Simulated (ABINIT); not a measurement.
# BAs (F-43m): a self-consistent loop beyond G0W0, cycle by cycle

How far does self-consistency move the gap of BAs (F-43m)?

Main program and level: ABINIT 10.8.3; LDA and many-body steps on it, plane waves.

**Experimental background.**

- Gap 4.12 eV: direct gap from square of absorption coefficient, average of two samples; spectroscopic ellipsometry; 300 K; bulk crystal (CVT-grown opaque bulk crystals) (“Optical properties of cubic boron arsenide”, 2019, arxiv:1911.04914).

- Gap 2.02 eV: indirect gap from square root of absorption coefficient, average of three samples; transmission and reflection spectroscopy; 300 K; bulk crystal (CVT-grown platelets about 10 um thick) (“Optical properties of cubic boron arsenide”, 2019, arxiv:1911.04914).

- Gap 1.82 eV: indirect optical gap from absorption edge; UV-visible absorption; 300 K; bulk crystal (single crystal grown by chemical vapor transport) (“Basic Physical Properties of Cubic Boron Arsenide”, 2019, arxiv:1911.11281).

### Step 1. Set-up

The structure is cubic, space group F-43m (No. 216). The conventional cell has a = 4.777 Å, b = 4.777 Å, c = 4.777 Å, α = 90.00°, β = 90.00°, γ = 90.00°. Nearest to B lie 4 As at 2.07 Å. Nearest to As lie 4 B at 2.07 Å. Farther neighbours are not listed.

Coordinates:

```cif
data_structure
_symmetry_space_group_name_H-M 'P 1'
_symmetry_Int_Tables_number 1
_cell_length_a 3.3778
_cell_length_b 3.3778
_cell_length_c 3.3778
_cell_angle_alpha 60.000
_cell_angle_beta 60.000
_cell_angle_gamma 60.000
_cell_volume 27.25
loop_
_atom_site_label
_atom_site_type_symbol
_atom_site_fract_x
_atom_site_fract_y
_atom_site_fract_z
_atom_site_occupancy
B1 B 0.00000 0.00000 0.00000 1
As2 As 0.25000 0.25000 0.25000 1
```

The cell and positions come from the Crystallography Open Database and are kept as given unless a step says otherwise.

### Step 2. Empty states on the mesh, 4×4×4 mesh, 70 bands

This step: ABINIT 10.8.3; DFT, LDA, plane waves, norm-conserving pseudopotentials.

The sums over transitions need many empty states on a uniform mesh; this step solves for them.

Input file run.abi:

```
acell 3*1.0 Angstrom
rprim 
  -0.000000000000 2.388500000000 2.388500000000
  2.388500000000 -0.000000000000 2.388500000000
  2.388500000000 2.388500000000 -0.000000000000
ntypat 2
znucl 5 33
natom 2
typat 1 2
xred 
  0.000000000000 0.000000000000 0.000000000000
  0.250000000000 0.250000000000 0.250000000000
pp_dirpath "pseudos"
pseudos "B.upf, As.upf"
ecut 44
ngkpt 4 4 4
nshiftk 1
shiftk 0 0 0
kptopt 1
chksymbreak 0
iscf -2
irdden 1
istwfk *1
nband 70
nbdbuf 6
tolwfr 1e-09
nstep 60
prtvol 0
indata_prefix "in"
outdata_prefix "out"
tmpdata_prefix "tmp"
```

Started as:

```console
$ OMP_NUM_THREADS=1 mpirun -n 4 abinit run.abi > log
```

Numbers of over 12 decimals in the logs are rounded to 6 here.

Log:

```text
.Version 10.8.3 of ABINIT. v10.8.2 released Aug 2026.

 Symmetries : space group F-4 3 m (#216); Bravais cF (face-center cubic)
[... echo of the input left out ...]
== DATASET  1 ==================================================================
-   mpi_nproc: 4, omp_nthreads: 1 (-1 if OMP is not activated)

--- !DatasetInfo
iteration_state: {dtset: 1, }
dimensions: {natom: 2, nkpt: 8, mband: 70, nsppol: 1, nspinor: 1, nspden: 1, mpw: 2637, }
cutoff_energies: {ecut:  44.0, pawecutdg:  -1.0, }
[...]
2.41235    2.41235    2.43080    2.43080    2.43080    2.47443    2.47443    2.47443
   2.48513    2.48513    2.48513    2.70843    2.70843    2.70843    2.71298    2.77098
   2.77098    2.77098    2.88493    3.08883    3.52532    3.52592
 prteigrs : prtvol=0 or 1, do not print more k-points.

== END DATASET(S) ==============================================================
================================================================================

 -outvars: echo values of variables after computation  --------
            nband          70
             nkpt           8
          spgroup         216
 [... the other variables as echoed above ...]

 Calculation completed.
```

It took 11 s on 4 MPI ranks of Arm Neoverse V1, shared host; peak memory 0.27 GiB; 44 s of CPU time.

This step gave:

```yaml
gap: 1.346 eV
k_of_the_valence_top: 0, 0, 0
k_of_the_conduction_bottom: 0.5, 0.5, 0
least_direct_gap: 3.259 eV
k_points_computed: 8
lowest_point_of_the_top_converged_band_above_the_valence_top: 67.6385 eV
```

On this mesh the gap is 1.346 eV.

The density comes from a self-consistent run that is not shown.

### Step 3. Screening, 4×4×4 mesh, 64 bands, screening to 166 eV

The RPA dielectric matrix is built and inverted for each q.

This step: RPA screening on LDA, plane waves, norm-conserving pseudopotentials.

Changes to run.abi since step 2:

```diff
@@ -20,10 +20,11 @@
 chksymbreak 0
-iscf -2
-irdden 1
 istwfk *1
-nband 70
-nbdbuf 6
-tolwfr 1e-09
-nstep 60
-prtvol 0
+occopt 1
+irdwfk 1
+optdriver 3
+nband 64
+ecuteps 6.1
+inclvkb 2
+awtr 1
+symchi 1
 indata_prefix "in"
```

Log:

```text
.Version 10.8.3 of ABINIT. v10.8.2 released Aug 2026.

 Symmetries : space group F-4 3 m (#216); Bravais cF (face-center cubic)
[... echo of the input left out ...]
== DATASET  1 ==================================================================
-   mpi_nproc: 4, omp_nthreads: 1 (-1 if OMP is not activated)

--- !DatasetInfo
iteration_state: {dtset: 1, }
dimensions: {natom: 2, nkpt: 8, mband: 64, nsppol: 1, nspinor: 1, nspden: 1, mpw: 2637, }
cutoff_energies: {ecut:  44.0, pawecutdg:  -1.0, }
electrons: {nelect:   2.60000000E+01, charge:   0.00000000E+00, occopt:   1.00000000E+00, tsmear:   1.00000000E-02, }

 SCREENING: Calculation of the susceptibility and dielectric matrices

 Based on a program developped by R.W. Godby, V. Olevano, G. Onida, and L. Reining.
 Incorporated in ABINIT by V. Olevano, G.-M. Rignanese, and M. Torrent.
.Using double precision arithmetic ; gwpc =  8

[... cell and pseudopotentials left out ...]
--------------------------------------------------------------------------------

 ==== K-mesh for the wavefunctions ====
 Number of points in the irreducible wedge :     8
[... list of points left out ...]
 Together with 24 symmetry operations and time-reversal symmetry
 yields    64 points in the full Brillouin Zone.

 ==== Q-mesh for the screening function ====
 Number of points in the irreducible wedge :     8
[... list of points left out ...]
 Together with 24 symmetry operations and time-reversal symmetry
 yields    64 points in the full Brillouin Zone.

 setmesh: FFT mesh size selected  =    25x   25x   25
          total number of points  =        15625

 vcoul_init : cutoff-mode = AUXILIARY_FUNCTION
 q-points for optical limit:   1
     1)      0.000010    0.000020    0.000030

- screening: taking advantage of time-reversal symmetry
- Maximum band index for partially occupied states nbvw = 13
- Remaining bands to be divided among processors   nbcw = 51
- Number of bands treated by each node ~12

 Number of electrons calculated from density =   26.0000; Expected =   26.0000
 average of density, n =  0.141374
 r_s =    1.1908
 omega_plasma =   36.2695 [eV]

 calculating chi0 at frequencies [eV] :
  1    0.000000E+00    0.000000E+00
  2    0.000000E+00    3.626946E+01

--------------------------------------------------------------------------------
  q-point number  1        q = ( 0.000000, 0.000000, 0.000000) [r.l.u.]
--------------------------------------------------------------------------------
[... chi0 elements left out ...]
 For q-point:  0.000010 0.000020 0.000030
  dielectric constant =  14.2044
  dielectric constant without local fields =  15.5586

  Average fulfillment of the sum rule on Im[epsilon] for q-point    1 :     36.94  [%]
[... wings left out ...]
  q-point number  2        q = ( 0.250000, 0.000000, 0.000000) [r.l.u.]
--------------------------------------------------------------------------------
[... chi0 elements left out ...]
  Average fulfillment of the sum rule on Im[epsilon] for q-point    2 :     44.05  [%]

 [... 6 further q-points ...]
```

It took 10 s on 4 MPI ranks; peak memory 0.52 GiB.

This step gave:

```yaml
eps_infinity_with_local_fields_on_this_mesh_along_the_program_s_q_direction: 14.20
the_same_without_local_fields: 15.56
plasma_frequency: 36.27 eV
plane_waves_in_the_screening_matrix: 137
```

Local fields lower ε∞ by 9 %. On a Γ-centred mesh this coarse the value itself is usually too large, while a short band sum pulls it down.

### Step 4. G0W0

The self-energy is evaluated for the states that the input lists, and the levels follow from it, in one-shot runs by the linearised quasiparticle equation.

This step: G0W0 on LDA, plane waves, norm-conserving pseudopotentials.

Changes to run.abi since step 3:

```diff
@@ -23,8 +23,19 @@
 irdwfk 1
-optdriver 3
+optdriver 4
 nband 64
+gwcalctyp 0
+ecutsigx 44
+symsigma 1
+nkptgw 3
+kptgw 
+  0.0000000000 0.0000000000 0.0000000000
+  0.5000000000 0.5000000000 0.0000000000
+  0.5000000000 0.0000000000 0.0000000000
+bdgw 
+  11 16
+  12 15
+  12 16
 ecuteps 6.1
-inclvkb 2
-awtr 1
-symchi 1
+irdscr 1
+ppmodel 1
 indata_prefix "in"
```

Log:

```text
.Version 10.8.3 of ABINIT. v10.8.2 released Aug 2026.

 Symmetries : space group F-4 3 m (#216); Bravais cF (face-center cubic)
[... echo of the input left out ...]
== DATASET  1 ==================================================================
-   mpi_nproc: 4, omp_nthreads: 1 (-1 if OMP is not activated)

--- !DatasetInfo
iteration_state: {dtset: 1, }
dimensions: {natom: 2, nkpt: 8, mband: 64, nsppol: 1, nspinor: 1, nspden: 1, mpw: 2637, }
cutoff_energies: {ecut:  44.0, pawecutdg:  -1.0, }
electrons: {nelect:   2.60000000E+01, charge:   0.00000000E+00, occopt:   1.00000000E+00, tsmear:   1.00000000E-02, }

 SIGMA: Calculation of the GW corrections

 Based on a program developped by R.W. Godby, V. Olevano, G. Onida, and L. Reining.
 Incorporated in ABINIT by V. Olevano, G.-M. Rignanese, and M. Torrent.
.Using double precision arithmetic ; gwpc =  8

[... cell and pseudopotentials left out ...]
--------------------------------------------------------------------------------

 ==== K-mesh for the wavefunctions ====
 Number of points in the irreducible wedge :     8
[... list of points left out ...]
 Together with 24 symmetry operations and time-reversal symmetry
 yields    64 points in the full Brillouin Zone.

 ==== Q-mesh for screening function ====
 Number of points in the irreducible wedge :     8
[... list of points left out ...]
 Together with 24 symmetry operations and time-reversal symmetry
 yields    64 points in the full Brillouin Zone.

 vcoul_init : cutoff-mode = AUXILIARY_FUNCTION
 q-points for optical limit:   1
     1)      0.000010    0.000020    0.000030
 setmesh: FFT mesh size selected  =    40x   40x   40
          total number of points  =        64000

 Number of electrons calculated from density =   26.0000; Expected =   26.0000
 average of density, n =  0.141374
 r_s =    1.1908
 omega_plasma =   36.2695 [eV]

 === KS Band Gaps ===
  >>>> For spin  1
   Minimum direct gap =   3.2594 [eV], located at k-point      :   0.0000  0.0000  0.0000
   Fundamental gap    =   1.3465 [eV], Top of valence bands at :   0.0000  0.0000  0.0000
                                       Bottom of conduction at :   0.5000  0.5000  0.0000
 SIGMA fundamental parameters:
 PLASMON POLE MODEL  1
 number of plane-waves for SigmaX                 2637
 number of plane-waves for SigmaC and W            137
 number of plane-waves for wavefunctions          2637
 number of bands                                    64
 number of independent spin polarizations            1
 number of spinorial components                      1
 number of k-points in IBZ                           8
 number of q-points in IBZ                           8
 number of symmetry operations                      24
 number of k-points in BZ                           64
 number of q-points in BZ                           64
 number of frequencies for dSigma/dE                 9
 frequency step for dSigma/dE [eV]                0.25
 number of omega for Sigma on real axis              0
 max omega for Sigma on real axis  [eV]           0.00
 zcut for avoiding poles [eV]                     0.10

 EPSILON^-1 parameters (SCR file):
 dimension of the eps^-1 matrix on file            137
 dimension of the eps^-1 matrix used               137
 number of plane-waves for wavefunctions          2637
 number of bands                                    64
 number of q-points in IBZ                           8
 number of frequencies                               2
 number of real frequencies                          1
 number of imag frequencies                          1

 matrix elements of self-energy operator (all in [eV])

 Perturbative Calculation

--- !SelfEnergy_ee
iteration_state: {dtset: 1, }
kpoint     : [   0.000,    0.000,    0.000, ]
spin       : 1
KS_gap     :    3.259
QP_gap     :    4.144
Delta_QP_KS:    0.885
data: !SigmaeeData |
     Band     E0 <VxcDFT>   SigX SigC(E0)      Z dSigC/dE  Sig(E)    E-E0       E
       11   7.764 -14.387 -15.770   1.173   0.807  -0.239 -14.556  -0.169   7.594
       12   7.764 -14.387 -15.770   1.173   0.807  -0.239 -14.556  -0.169   7.594
       13   7.764 -14.387 -15.770   1.173   0.807  -0.239 -14.556  -0.169   7.594
       14  11.023 -13.343  -8.221  -4.239   0.810  -0.235 -12.628   0.715  11.738
       15  11.023 -13.343  -8.221  -4.239   0.810  -0.235 -12.628   0.715  11.738
       16  11.023 -13.343  -8.221  -4.239   0.810  -0.235 -12.628   0.715  11.738

--- !SelfEnergy_ee
iteration_state: {dtset: 1, }
kpoint     : [   0.500,    0.500,    0.000, ]
spin       : 1
KS_gap     :    5.416
QP_gap     :    6.310
Delta_QP_KS:    0.893
data: !SigmaeeData |
     Band     E0 <VxcDFT>   SigX SigC(E0)      Z dSigC/dE  Sig(E)    E-E0       E
[...]
--- !SelfEnergy_ee
iteration_state: {dtset: 1, }
kpoint     : [   0.500,    0.000,    0.000, ]
spin       : 1
KS_gap     :    4.491
QP_gap     :    5.310
Delta_QP_KS:    0.818
data: !SigmaeeData |
     Band     E0 <VxcDFT>   SigX SigC(E0)      Z dSigC/dE  Sig(E)    E-E0       E
[...]
14  10.440 -13.727  -8.558  -4.487   0.806  -0.241 -13.178   0.549  10.989
       15  12.540 -12.680  -7.101  -4.715   0.809  -0.235 -11.981   0.699  13.239
       16  12.540 -12.680  -7.101  -4.715   0.809  -0.235 -11.981   0.699  13.239

== END DATASET(S) ==============================================================
================================================================================

 -outvars: echo values of variables after computation  --------
           etotal      0.0000000000E+00
            nband          64
             nkpt           8
          spgroup         216
 [... the other variables as echoed above ...]

 Calculation completed.
```

The job ended after 5.7 s (4 MPI ranks; peak memory 0.54 GiB; 23 s of CPU time).

Numbers from this step:

| Item | Value |
| --- | --- |
| G0W0 gap on the points computed | 1.946 eV |
| starting gap on the mesh | 1.346 eV |
| k of the valence top | 0, 0, 0 |
| k of the conduction bottom | 0.5, 0.5, 0 |
| Z at the valence top | 0.807 |
| Z at the conduction bottom | 0.817 |
| least direct G0W0 gap on the computed points | 4.144 eV |

The gap on the mesh goes from 1.35 eV to 1.95 eV, a correction of +0.60 eV.

### Step 5. QSGW, cycle 1

This step: QSGW on LDA, plane waves, norm-conserving pseudopotentials.

Changes to run.abi since step 4:

```diff
@@ -25,14 +25,24 @@
 nband 64
-gwcalctyp 0
+gwcalctyp 28
 ecutsigx 44
-symsigma 1
-nkptgw 3
+symsigma 0
+nkptgw 8
 kptgw 
   0.0000000000 0.0000000000 0.0000000000
+  0.2500000000 0.0000000000 0.0000000000
+  0.5000000000 0.0000000000 0.0000000000
+  0.2500000000 0.2500000000 0.0000000000
+  0.5000000000 0.2500000000 0.0000000000
+  -0.2500000000 0.2500000000 0.0000000000
   0.5000000000 0.5000000000 0.0000000000
-  0.5000000000 0.0000000000 0.0000000000
+  -0.2500000000 0.5000000000 0.2500000000
 bdgw 
-  11 16
-  12 15
-  12 16
+  11 23
+  11 23
+  11 23
+  11 23
+  11 23
+  11 23
+  11 23
+  11 23
 ecuteps 6.1
@@ -40,2 +50,3 @@
 ppmodel 1
+rhoqpmix 0.3
 indata_prefix "in"
```

Log:

```text
.Version 10.8.3 of ABINIT. v10.8.2 released Aug 2026.

 Symmetries : space group F-4 3 m (#216); Bravais cF (face-center cubic)
[... echo of the input left out ...]
== DATASET  1 ==================================================================
-   mpi_nproc: 4, omp_nthreads: 1 (-1 if OMP is not activated)

--- !DatasetInfo
iteration_state: {dtset: 1, }
dimensions: {natom: 2, nkpt: 8, mband: 64, nsppol: 1, nspinor: 1, nspden: 1, mpw: 2637, }
cutoff_energies: {ecut:  44.0, pawecutdg:  -1.0, }
electrons: {nelect:   2.60000000E+01, charge:   0.00000000E+00, occopt:   1.00000000E+00, tsmear:   1.00000000E-02, }

 SIGMA: Calculation of the GW corrections

 Based on a program developped by R.W. Godby, V. Olevano, G. Onida, and L. Reining.
 Incorporated in ABINIT by V. Olevano, G.-M. Rignanese, and M. Torrent.
.Using double precision arithmetic ; gwpc =  8

[... cell and pseudopotentials left out ...]
--------------------------------------------------------------------------------

 ==== K-mesh for the wavefunctions ====
 Number of points in the irreducible wedge :     8
[... list of points left out ...]
 Together with 24 symmetry operations and time-reversal symmetry
 yields    64 points in the full Brillouin Zone.

 ==== Q-mesh for screening function ====
 Number of points in the irreducible wedge :     8
[... list of points left out ...]
 Together with 24 symmetry operations and time-reversal symmetry
 yields    64 points in the full Brillouin Zone.

 vcoul_init : cutoff-mode = AUXILIARY_FUNCTION
 q-points for optical limit:   1
     1)      0.000010    0.000020    0.000030
 setmesh: FFT mesh size selected  =    40x   40x   40
          total number of points  =        64000

 Number of electrons calculated from density =   26.0000; Expected =   26.0000
[...]
spin       : 1
KS_gap     :    5.416
QP_gap     :    6.521
Delta_QP_KS:    1.105
data: !SigmaeeData |
     Band     E_DFT   <VxcDFT>   E(N-1)  <Hhartree>   SigX  SigC[E(N-1)]    Z     dSigC/dE  Sig[E(N)]  DeltaE  E(N)_pert E(N)_diago
[...]
--- !SelfEnergy_ee
iteration_state: {dtset: 1, }
kpoint     : [  -0.250,    0.500,    0.250, ]
spin       : 1
KS_gap     :   10.412
QP_gap     :   11.590
Delta_QP_KS:    1.179
data: !SigmaeeData |
     Band     E_DFT   <VxcDFT>   E(N-1)  <Hhartree>   SigX  SigC[E(N-1)]    Z     dSigC/dE  Sig[E(N)]  DeltaE  E(N)_pert E(N)_diago
[...]
22    30.307   -12.144    30.307    42.451    -4.234    -7.684     1.000     0.000   -11.918     0.226    30.533    30.455
       23    30.676   -10.406    30.676    41.082    -2.924    -7.710     1.000     0.000   -10.634    -0.228    30.448    30.544

 New Fermi energy :        3.154558E-01 Ha ,    8.583991E+00 eV

 === QP Band Gaps ===
  >>>> For spin  1
   Minimum direct gap =   4.3601 [eV], located at k-point      :   0.0000  0.0000  0.0000
   Fundamental gap    =   2.0707 [eV], Top of valence bands at :   0.0000  0.0000  0.0000
                                       Bottom of conduction at :   0.5000  0.5000  0.0000

 writing QP data on file : out_QPS

 Convergence of QP corrections
 >>>>> For spin  1 <<<<<
.  kptgw no:  1; Maximum DeltaE = (   0.000   0.000) for band index:  9
.  kptgw no:  2; Maximum DeltaE = (   0.984   0.012) for band index:  6
.  kptgw no:  3; Maximum DeltaE = (  -0.892  -0.002) for band index: 11
[...]
.  kptgw no:  7; Maximum DeltaE = (   0.954  -0.003) for band index:  6
.  kptgw no:  8; Maximum DeltaE = (   0.835   0.039) for band index:  9

== END DATASET(S) ==============================================================
================================================================================

 -outvars: echo values of variables after computation  --------
           etotal      0.0000000000E+00
            nband          64
             nkpt           8
          spgroup         216
 [... the other variables as echoed above ...]

 Calculation completed.
```

Run time: 68 s. Hardware: 4 MPI ranks; peak memory 0.96 GiB; 4.6 min of CPU time.

This step gave:

| Quantity | Value |
| --- | --- |
| quasiparticle gap on the mesh | 2.070 eV |
| gap of the density functional on the mesh | 1.346 eV |
| k of the valence top | 0, 0, 0 |
| k of the conduction bottom | 0.5, 0.5, 0 |
| Z at the valence top | 1 |
| Z at the conduction bottom | 1 |
| least direct quasiparticle gap on the computed points | 4.36 eV |

Against G0W0 in ABINIT (4×4×4 mesh, 64 bands, screening to 166 eV, Godby-Needs plasmon pole), the gap moves by +0.124 eV.

(Continued in part 2 of 3.)

[Paths, hosts, dates, memory and timing lines, banners, echoed tables and standing remarks are left out of the program output.]

[Logs are printed without paths, hosts, clocks, repeated set-up lines and the standing remarks that a program may print on its own settings, such as how far it seeks lower states.]

[Runs of the session that timed out or met a known fault of the program may be left out.]

[Hosts, paths, dates, database ids (printed as entryN), source tags and the programs' standing remarks are cut or masked in the printed files.]

[G0W0 gaps are taken among the corrected bands and points alone; a level outside them can change the order at an edge.]

[Where the unnamed code stands beside ABINIT at settings called matched, ABINIT's density can come from a denser mesh and the files from another edition; pairs whose starting gaps differed by over 0.03 eV were left out, so agreement reads better than it is.]
